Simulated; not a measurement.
## BaTiO3 (Barioperovskite): deformation potentials from strained cells

Aim: how do the band edges of BaTiO3 (Barioperovskite) move and split under small strains? The cell was relaxed beforehand at this level; its volume lies 1.4 % under that of the starting entry.

Program: an electronic-structure code. Level of theory: DFT PBEsol, scalar-relativistic, plane waves, PAW; PAW set soft_1. Results are calculated unless marked as measured.

## Step 1: Set-up

It takes space group Amm2 (No. 38, orthorhombic). The conventional cell has a = 3.950 Å, b = 5.657 Å, c = 5.678 Å, α = 90.00°, β = 90.00°, γ = 90.00°. Ba has 12 O at 2.75 to 2.93 Å nearest. Nearest to Ti lie 6 O at 1.87 to 2.15 Å. Nearest to O lie 2 Ti at 1.98 Å and 4 Ba at 2.75 to 2.93 Å. Nearest to O lie 2 Ti at 1.87 to 2.15 Å and 4 Ba at 2.78 to 2.85 Å. Farther neighbours and most contacts between anions are not listed.

## Step 2: Tight relaxation

The runs that follow take small differences, which need a base closer to rest than an ordinary relaxation gives.

File input.yaml:

```yaml
crystal:
  lattice:
    - [3.9495703326, 0.0, 0.0]
    - [0.0, 2.8285508018, 2.8390031969]
    - [0.0, -2.8285508018, 2.8390031969]
  atoms:
    - { symbol: Ba, position: [0.0, 0.0071010737, 0.0071010737] }
    - { symbol: Ti, position: [0.5, 0.5198756837, 0.5198756837] }
    - { symbol: O, position: [0.0, 0.4913636266, 0.4913636266] }
    - { symbol: O, position: [0.5, 0.4937124689, 0.9848271471] }
    - { symbol: O, position: [0.5, 0.9848271471, 0.4937124689] }
kpoints:
  mp_grid: { grid: [6, 6, 6] }
hamiltonian:
  xc: pbesol
  pseudopotentials: { kind: paw, paw: { folder: soft_1 }, xc_functional: pbe }
scf:
  occupations: { method: fixed }
output:
  forces: true
  stress: true
  eigenvalues: true
basis:
  ecutwfc: 600.0
relax:
  adjacent_minimum: "off"
  f_tol: 0.001
  max_steps: 60
  cell: { stress_tol: 0.01 }
```

The run is started by

```console
$ dft run input.yaml --threads 8 --pin off --max-ram 16384MiB --backend cpu --events-out ev --progress --plain --runs-dir out
```

Numbers of over 12 decimals in the logs are rounded to 6 here.

What it wrote:

```text
Engine: dft, aarch64-unknown-linux-gnu
Pseudopotentials: kind: paw
Pseudopotential: Ba, paw, valence charge 10, recommended cutoff 420 eV (normal), soft_1/Ba.paw
Pseudopotential: Ti, paw, valence charge 12, recommended cutoff 420 eV (normal), soft_1/Ti.paw
Pseudopotential: O, paw, valence charge 6, recommended cutoff 420 eV (normal), soft_1/O.paw
Functional definition: PBEsol
[...]
cell:  # Å, volume = 63.4341 Å³
    - [3.949760, 0.0, 0.0]
    - [0.0, 2.828610, 2.838890]
    - [0.0, -2.828610, 2.838890]
  atoms:
    - { symbol: Ba, position: [0.0, 0.0070645, 0.0070645] }
    - { symbol: Ti, position: [0.5, 0.519878, 0.519878] }
    - { symbol: O, position: [0.0, 0.491397, 0.491397] }
    - { symbol: O, position: [0.5, 0.493716, 0.984825] }
    - { symbol: O, position: [0.5, 0.984825, 0.493716] }
[key lines of the parts left out:]
SCF converged after 8 iterations
Free energy (F): -10027.658327 eV
Fermi energy:    10.275267 eV
P = ⅓ Tr σ = -0.0008 GPa (-0.008 kbar)
```

It took 7.5 s on 8 threads of Arm Neoverse V2, shared host; peak memory 0.56 GiB; 56 s of CPU time.

Little changed from the start: no atom moved by 0.005 Å and no cell edge by 0.1 %.

This step gave:

```
free energy                         : -10027.6583 eV
pressure                            : -8.23e-4 GPa
energy per atom                     : -2005.5317 eV
volume per atom                     : 12.69 Å³/atom
VBM k                               : -0.5, -0.5, -0.5
CBM k                               : 0, 0, 0
gap on the ground-state mesh        : 2.150 eV
direct gap on the ground-state mesh : 2.454 eV
```

## Step 3: Curvature at the band edges

The curvature is taken from levels at small steps around each extremum, in 13 directions and at two step lengths.

File input.yaml:

```yaml
crystal:
  lattice:
    - [3.949760369, 0.0, 0.0]
    - [0.0, 2.8286102555, 2.8388903028]
    - [0.0, -2.8286102555, 2.8388903028]
  atoms:
    - { symbol: Ba, position: [0.0, 0.0070645004, 0.0070645004] }
    - { symbol: Ti, position: [0.5, 0.5198779838, 0.5198779838] }
    - { symbol: O, position: [0.0, 0.4913966065, 0.4913966065] }
    - { symbol: O, position: [0.5, 0.4937156837, 0.9848252256] }
    - { symbol: O, position: [0.5, 0.9848252256, 0.4937156837] }
kpoints:
  mp_grid: { grid: [6, 6, 6] }
hamiltonian:
  xc: pbesol
  pseudopotentials: { kind: paw, paw: { folder: soft_1 }, xc_functional: pbe }
scf:
  occupations: { method: gaussian, width: 0.01 }
  n_extra_bands: 11
output:
  eigenvalues: true
  eigenstates:
    kpoints:
      - [0.0, 0.0, 0.0]
      - [0.005028991, 0.0, 0.0]
      - [0.0, 0.003601498, -0.003601498]
      - [0.0, 0.003614587, 0.003614587]
      - [0.003556034, 0.002546644, -0.002546644]
      - [0.003556034, -0.002546644, 0.002546644]
      - [0.003556034, 0.002555899, 0.002555899]
      - [0.003556034, -0.002555899, -0.002555899]
      [... 151 more points cut here ...]
basis:
  ecutwfc: 600.0
checkpoint:
  read: start.run
  write: ck
  compress: false
  write_wavefunctions: false
  write_every: 100000
```

What it wrote:

```text
Warning: checkpoint.read: basis.xc_grid differs: saved 2, current 1 (points along each axis for each point of the dense box; where the key is left out runs that use forces, runs that use the stress, dielectric runs by a finite field, finite-displacement phonons, runs of phonons.displacement_patterns under a GGA or a meta-GGA, phonons by method: dfpt, dielectric runs by the response, runs on support functions, runs on [...]
[...]
--- Band table (eV; the first three rows and the last of 52) ---
  k-point 0: bands = [... 16 lower, 9.0952, 9.8707, 9.8796, 9.9710, 12.4255, 12.6208, 12.6871, 14.7564, ... 7 higher]
  k-point 1: bands = [... 16 lower, 8.9121, 9.4355, 9.7356, 9.8608, 12.5325, 12.9735, 12.9961, 14.7639, ... 7 higher]
  k-point 2: bands = [... 16 lower, 8.5519, 8.7603, 9.5057, 9.6431, 12.6027, 13.7192, 13.7227, 14.7559, ... 7 higher]
  k-point 51: bands = [... 16 lower, 7.9491, 10.1324, 10.2584, 10.2753, 14.6763, 14.7089, 14.7976, 16.8867, ... 7 higher]
[key lines of the parts left out:]
SCF converged after 6 iterations
Free energy (F): -10027.658351 eV
Fermi energy:    11.350382 eV
```

The job ended after 7 s (8 threads; peak memory 0.62 GiB).

This step gave:

| Item | Value |
| --- | --- |
| free energy | -10027.6584 eV |
| gap | 2.150 eV |
| least direct gap at the extrema | 2.454 eV |

Principal masses from central differences at 0.008 and 0.03 1/Å; none where several bands meet, where no mass tensor could be fitted or where the gap at the point is too small for a parabola; none for the valence maximum, since another band lies close below it and the curvature changes within a few kT or between the two step lengths. Band extrema:

| band | point | k1 | k2 | k3 | valleys in the zone | degeneracy | E - E_VBM (eV) | direct gap there (eV) | m1 (m_e) | m2 (m_e) | m3 (m_e) | DOS mass of one valley (m_e) | conductivity mass (m_e) | non-parabolicity (1/eV) |
| --- | --- | --- | --- | --- | --- | --- | --- | --- | --- | --- | --- | --- | --- | --- |
| conduction | Γ | 0 | 0 | 0 | 1 | 1 | 2.15 | 2.454 | 0.465 | 0.768 | 1.14 | 0.742 | 0.694 | - |
| valence | T | -0.5 | -0.5 | -0.5 | 1 | 1 | 0 | 4.401 | - | - | - | - | - | - |
| valence | Γ | 0 | 0 | 0 | 1 | 1 | -0.3043 | 2.454 | - | - | - | - | - | - |

The refined gap is 2.150 eV, within a few meV of the value on the ground-state mesh. Spin–orbit coupling is left out, and with these heavy atoms it can move the edges and change the masses.

## Step 4: Strained cell: uniform, +0.5 %

Uniform scaling of the cell gives the volume potentials and the stiffness against it.

The cell differs from the one that the last finished run ended in (a 3.950 → 3.970 Å, b 4.008 → 4.028 Å, c 4.008 → 4.028 Å).

File input.yaml:

```yaml
crystal:
  lattice:
    - [3.9695091708, 0.0, 0.0]
    - [0.0, 2.8427533068, 2.8530847543]
    - [0.0, -2.8427533068, 2.8530847543]
  atoms:
    - { symbol: Ba, position: [0.0, 0.0070645004, 0.0070645004] }
    - { symbol: Ti, position: [0.5, 0.5198779838, 0.5198779838] }
    - { symbol: O, position: [0.0, 0.4913966065, 0.4913966065] }
    - { symbol: O, position: [0.5, 0.4937156837, 0.9848252256] }
    - { symbol: O, position: [0.5, 0.9848252256, 0.4937156837] }
kpoints:
  mp_grid: { grid: [6, 6, 6] }
hamiltonian:
  xc: pbesol
  pseudopotentials: { kind: paw, paw: { folder: soft_1 }, xc_functional: pbe }
scf:
  occupations: { method: gaussian, width: 0.01 }
  n_extra_bands: 7
output:
  forces: true
  stress: true
  eigenvalues: true
  eigenstates: { kpoints: [[0.0, 0.0, 0.0], [0.5, 0.5, 0.5]] }
  write_potential: true
  volumetric_format: npy
basis:
  ecutwfc: 600.0
relax:
  adjacent_minimum: "off"
  f_tol: 0.002
  max_steps: 30
```

What it wrote:

```text
[...]
--- Relaxed structure (5 steps of the walk, 5 accepted, 0 SCFs on fresh bases) ---
  F+E_penalty+E_count = -10027.65253076 eV   max|allowed force component| = 1.897e-3 eV/Å
  atoms:
    - { symbol: Ba, position: [0, 0.00817339, 0.00817339] }
    - { symbol: Ti, position: [0.500000, 0.521891, 0.521891] }
    - { symbol: O, position: [0, 0.490929, 0.490929] }
    - { symbol: O, position: [0.500000, 0.493267, 0.982620] }
    - { symbol: O, position: [0.500000, 0.982620, 0.493267] }
[key lines of the parts left out:]
SCF converged after 6 iterations
Free energy (F): -10027.652531 eV
Fermi energy:    11.162017 eV
P = ⅓ Tr σ = -1.9093 GPa (-19.093 kbar)
```

Run time: 9.2 s. Hardware: 8 threads; peak memory 0.56 GiB; 68 s of CPU time.

Relaxation path:

| step | energy less that of the first step (eV) | largest force component (eV/Å) |
| --- | --- | --- |
| 1 | 0.0000 | 0.1283 |
| 2 | -0.0003 | 0.1603 |
| 3 | -0.0009 | 0.1257 |
| 4 | -0.0017 | 0.0324 |
| 5 | -0.0019 | 0.0019 |

Forces are held to the 4 operations that the run works with; a distortion that breaks them can't arise in this run.

The atoms that moved most (Å):

| atom | dx | dy | dz | length |
| --- | --- | --- | --- | --- |
| Ti2 | 0.000 | 0.000 | 0.011 | 0.011 |
| O4 | 0.000 | 0.005 | -0.008 | 0.009 |
| O5 | 0.000 | -0.005 | -0.008 | 0.009 |
| Ba1 | 0.000 | 0.000 | 0.006 | 0.006 |

Final coordinates:

```xyz
5
Lattice="3.9695 0.0000 0.0000 0.0000 2.8428 2.8531 0.0000 -2.8428 2.8531" Properties=species:S:1:pos:R:3 pbc="T T T"
Ba    0.0000    0.0000    0.0466
Ti    1.9848    0.0000    2.9780
O     0.0000    0.0000    2.8013
O     1.9848   -1.3911    4.2108
O     1.9848    1.3911    4.2108
```

From the run's Fermi level; bands 1 to 20 are filled. Levels at the listed points:

| k1 | k2 | k3 | band 18 (eV) | band 19 (eV) | band 20 (eV) | band 21 (eV) | band 22 (eV) | band 23 (eV) |
| --- | --- | --- | --- | --- | --- | --- | --- | --- |
| 0 | 0 | 0 | -1.568 | -1.547 | -1.456 | 1.098 | 1.306 | 1.398 |
| 0.5 | 0.5 | 0.5 | -1.265 | -1.12 | -1.098 | 3.235 | 3.287 | 3.379 |

The pressure is -1.91 GPa.

## Step 5: Strained cell: uniform, -0.5 %

The same strain reversed: the difference of the two runs gives the linear term.

The cell differs from the one that the last finished run ended in (a 3.970 → 3.930 Å, b 4.028 → 3.987 Å, c 4.028 → 3.987 Å).

input.yaml: that of step 4 with these lines changed.

```diff
@@ -2,5 +2,5 @@
   lattice:
-    - [3.9695091708, 0.0, 0.0]
-    - [0.0, 2.8427533068, 2.8530847543]
-    - [0.0, -2.8427533068, 2.8530847543]
+    - [3.9300115671, 0.0, 0.0]
+    - [0.0, 2.8144672043, 2.8246958513]
+    - [0.0, -2.8144672043, 2.8246958513]
   atoms:
```

What it wrote:

```text
[...]
Crystal: 5 atoms, lattice volume = 62.487 Å³
Basis set: ecut = 600 eV, 2095 PW (Γ), exchange–correlation on 64×64×64 points (8 copies of the dense FFT grid, shifted against one another)
Bands: 27, of which v1, the nominal top of the filled ones, is band 20 counted from 1 (19 counted from 0)
Symmetry: 4 space group operations
[...]
--- Relaxed structure (6 steps of the walk, 6 accepted, 0 SCFs on fresh bases) ---
  F+E_penalty+E_count = -10027.65222259 eV   max|allowed force component| = 5.465e-4 eV/Å
  atoms:
    - { symbol: Ba, position: [0.0, 0.00593375, 0.00593375] }
    - { symbol: Ti, position: [0.5, 0.517643, 0.517643] }
    - { symbol: O, position: [0.0, 0.491993, 0.491993] }
    - { symbol: O, position: [0.5, 0.494246, 0.987064] }
    - { symbol: O, position: [0.5, 0.987064, 0.494246] }
[key lines of the parts left out:]
SCF converged after 6 iterations
Free energy (F): -10027.652223 eV
Fermi energy:    11.543675 eV
P = ⅓ Tr σ = 2.1064 GPa (21.064 kbar)
```

Elapsed: 9.8 s, on 8 threads; peak memory 0.55 GiB; 72 s of CPU time.

Step by step:

| step | energy less that of the first step (eV) | largest force component (eV/Å) |
| --- | --- | --- |
| 1 | 0.0000 | 0.1332 |
| 2 | -0.0004 | 0.1574 |
| 3 | -0.0009 | 0.1201 |
| 4 | -0.0018 | 0.0046 |
| 5 | -0.0018 | 0.0046 |
| 6 | -0.0018 | 0.0005 |

The run keeps the 4 symmetry operations that it works with, so distortions that break them were not tested.

The atoms that moved most (Å):

| atom | dx | dy | dz | length |
| --- | --- | --- | --- | --- |
| Ti2 | 0.000 | 0.000 | -0.013 | 0.013 |
| O5 | 0.000 | 0.005 | 0.008 | 0.009 |
| O4 | 0.000 | -0.005 | 0.008 | 0.009 |
| Ba1 | 0.000 | 0.000 | -0.006 | 0.006 |

The relaxed structure:

```xyz
5
Lattice="3.9300 0.0000 0.0000 0.0000 2.8145 2.8247 0.0000 -2.8145 2.8247" Properties=species:S:1:pos:R:3 pbc="T T T"
Ba    0.0000    0.0000    0.0335
Ti    1.9650    0.0000    2.9244
O     0.0000    0.0000    2.7795
O     1.9650   -1.3870    4.1843
O     1.9650    1.3870    4.1843
```

From the run's Fermi level; bands 1 to 20 are filled. Levels at the listed points:

| k1 | k2 | k3 | band 18 (eV) | band 19 (eV) | band 20 (eV) | band 21 (eV) | band 22 (eV) | band 23 (eV) |
| --- | --- | --- | --- | --- | --- | --- | --- | --- |
| 0 | 0 | 0 | -1.387 | -1.386 | -1.298 | 1.052 | 1.229 | 1.27 |
| 0.5 | 0.5 | 0.5 | -1.172 | -1.064 | -1.052 | 3.421 | 3.434 | 3.519 |

The pressure is 2.11 GPa.

From the first step to the last the energy fell by 0.002 eV, and the largest move was 0.013 Å (Ti2).

## Step 6: Strained cell: along x, +0.5 %

A stretch along x gives the potentials and stresses for that axis.

The cell differs from the one that the last finished run ended in (a 3.930 → 3.970 Å, b 3.987 → 4.008 Å, c 3.987 → 4.008 Å).

input.yaml: that of step 5 with these lines changed.

```diff
@@ -2,5 +2,5 @@
   lattice:
-    - [3.9300115671, 0.0, 0.0]
-    - [0.0, 2.8144672043, 2.8246958513]
-    - [0.0, -2.8144672043, 2.8246958513]
+    - [3.9695091708, 0.0, 0.0]
+    - [0.0, 2.8286102555, 2.8388903028]
+    - [0.0, -2.8286102555, 2.8388903028]
   atoms:
```

What it wrote:

```text
[...]
Crystal: 5 atoms, lattice volume = 63.751 Å³
Basis set: ecut = 600 eV, 2107 PW (Γ), exchange–correlation on 64×72×72 points (8 copies of the dense FFT grid, shifted against one another)
Bands: 27, of which v1, the nominal top of the filled ones, is band 20 counted from 1 (19 counted from 0)
Symmetry: 4 space group operations
[...]
--- Relaxed structure (5 steps of the walk, 5 accepted, 0 SCFs on fresh bases) ---
  F+E_penalty+E_count = -10027.65686842 eV   max|allowed force component| = 1.139e-3 eV/Å
  atoms:
    - { symbol: Ba, position: [0, 0.0071186, 0.0071186] }
    - { symbol: Ti, position: [0.500000, 0.519936, 0.519936] }
    - { symbol: O, position: [0, 0.491865, 0.491865] }
    - { symbol: O, position: [0.500000, 0.493362, 0.984598] }
    - { symbol: O, position: [0.500000, 0.984598, 0.493362] }
[key lines of the parts left out:]
SCF converged after 6 iterations
Free energy (F): -10027.656868 eV
Fermi energy:    11.274873 eV
P = ⅓ Tr σ = -0.8175 GPa (-8.175 kbar)
```

Elapsed: 9.4 s, on 8 threads; peak memory 0.56 GiB; 68 s of CPU time.

No atom moved by 0.005 Å in the relaxation.

From the run's Fermi level; bands 1 to 20 are filled. Levels at the listed points:

| k1 | k2 | k3 | band 18 (eV) | band 19 (eV) | band 20 (eV) | band 21 (eV) | band 22 (eV) | band 23 (eV) |
| --- | --- | --- | --- | --- | --- | --- | --- | --- |
| 0 | 0 | 0 | -1.476 | -1.471 | -1.378 | 1.073 | 1.25 | 1.349 |
| 0.5 | 0.5 | 0.5 | -1.206 | -1.089 | -1.073 | 3.298 | 3.349 | 3.417 |

## Step 7: Strained cell: along x, -0.5 %

The opposite sign, so that central differences cancel the even orders.

The cell differs from the one that the last finished run ended in (a 3.970 → 3.930 Å).

input.yaml: that of step 6 with these lines changed.

```diff
@@ -2,3 +2,3 @@
   lattice:
-    - [3.9695091708, 0.0, 0.0]
+    - [3.9300115671, 0.0, 0.0]
     - [0.0, 2.8286102555, 2.8388903028]
```

What it wrote:

```text
[...]
Crystal: 5 atoms, lattice volume = 63.117 Å³
Basis set: ecut = 600 eV, 2107 PW (Γ), exchange–correlation on 64×72×72 points (8 copies of the dense FFT grid, shifted against one another)
Bands: 27, of which v1, the nominal top of the filled ones, is band 20 counted from 1 (19 counted from 0)
Symmetry: 4 space group operations
[...]
--- Relaxed structure (5 steps of the walk, 5 accepted, 0 SCFs on fresh bases) ---
  F+E_penalty+E_count = -10027.65679769 eV   max|allowed force component| = 2.816e-5 eV/Å
  atoms:
    - { symbol: Ba, position: [0.0, 0.00701053, 0.00701053] }
    - { symbol: Ti, position: [0.5, 0.519819, 0.519819] }
    - { symbol: O, position: [0.0, 0.490911, 0.490911] }
    - { symbol: O, position: [0.5, 0.494094, 0.985045] }
    - { symbol: O, position: [0.5, 0.985045, 0.494094] }
[key lines of the parts left out:]
SCF converged after 6 iterations
Free energy (F): -10027.656798 eV
Fermi energy:    11.427004 eV
P = ⅓ Tr σ = 0.8520 GPa (8.520 kbar)
```

Run time: 9.2 s. Hardware: 8 threads; peak memory 0.56 GiB.

Hardly anything moved in the relaxation; the energy changed by under 0.2 meV an atom.

From the run's Fermi level; bands 1 to 20 are filled. Levels at the listed points:

| k1 | k2 | k3 | band 18 (eV) | band 19 (eV) | band 20 (eV) | band 21 (eV) | band 22 (eV) | band 23 (eV) |
| --- | --- | --- | --- | --- | --- | --- | --- | --- |
| 0 | 0 | 0 | -1.484 | -1.47 | -1.381 | 1.077 | 1.291 | 1.324 |
| 0.5 | 0.5 | 0.5 | -1.23 | -1.095 | -1.077 | 3.354 | 3.368 | 3.478 |

## Step 8: Strained cell: along y, +0.5 %

A stretch along y gives the potentials and stresses for that axis.

The cell differs from the one that the last finished run ended in (a 3.930 → 3.950 Å, b 4.008 → 4.018 Å, c 4.008 → 4.018 Å, α 89.8 → 90.1°).

input.yaml: that of step 7 with these lines changed.

```diff
@@ -2,5 +2,5 @@
   lattice:
-    - [3.9300115671, 0.0, 0.0]
-    - [0.0, 2.8286102555, 2.8388903028]
-    - [0.0, -2.8286102555, 2.8388903028]
+    - [3.949760369, 0.0, 0.0]
+    - [0.0, 2.8427533068, 2.8388903028]
+    - [0.0, -2.8427533068, 2.8388903028]
   atoms:
```

What it wrote:

```text
[...]
Crystal: 5 atoms, lattice volume = 63.751 Å³
Basis set: ecut = 600 eV, 2107 PW (Γ), exchange–correlation on 64×72×72 points (8 copies of the dense FFT grid, shifted against one another)
Bands: 27, of which v1, the nominal top of the filled ones, is band 20 counted from 1 (19 counted from 0)
Symmetry: 4 space group operations
[...]
--- Relaxed structure (6 steps of the walk, 6 accepted, 0 SCFs on fresh bases) ---
  F+E_penalty+E_count = -10027.65705087 eV   max|allowed force component| = 1.317e-3 eV/Å
  atoms:
    - { symbol: Ba, position: [0.0, 0.00744831, 0.00744831] }
    - { symbol: Ti, position: [0.500000, 0.520713, 0.520713] }
    - { symbol: O, position: [0.0, 0.491017, 0.491017] }
    - { symbol: O, position: [0.500000, 0.493902, 0.983801] }
    - { symbol: O, position: [0.500000, 0.983801, 0.493902] }
[key lines of the parts left out:]
SCF converged after 6 iterations
Free energy (F): -10027.657051 eV
Fermi energy:    11.297743 eV
P = ⅓ Tr σ = -0.6084 GPa (-6.084 kbar)
```

Run time: 11 s. Hardware: 8 threads; peak memory 0.57 GiB; 78 s of CPU time.

From the run's Fermi level; bands 1 to 20 are filled. Levels at the listed points:

| k1 | k2 | k3 | band 18 (eV) | band 19 (eV) | band 20 (eV) | band 21 (eV) | band 22 (eV) | band 23 (eV) |
| --- | --- | --- | --- | --- | --- | --- | --- | --- |
| 0 | 0 | 0 | -1.526 | -1.501 | -1.431 | 1.086 | 1.278 | 1.349 |
| 0.5 | 0.5 | 0.5 | -1.248 | -1.116 | -1.086 | 3.284 | 3.32 | 3.426 |

(Part 1 of 2 ends here.)

[Launcher and loader lines and one remark on files are left out of these logs.]

[Logs are printed without paths, hosts, clocks, repeated set-up lines and the standing remarks that a program may print on its own settings, such as how far it seeks lower states.]

[Hosts, paths, dates, database ids (printed as entryN), source tags and the programs' standing remarks are cut or masked in the printed files.]
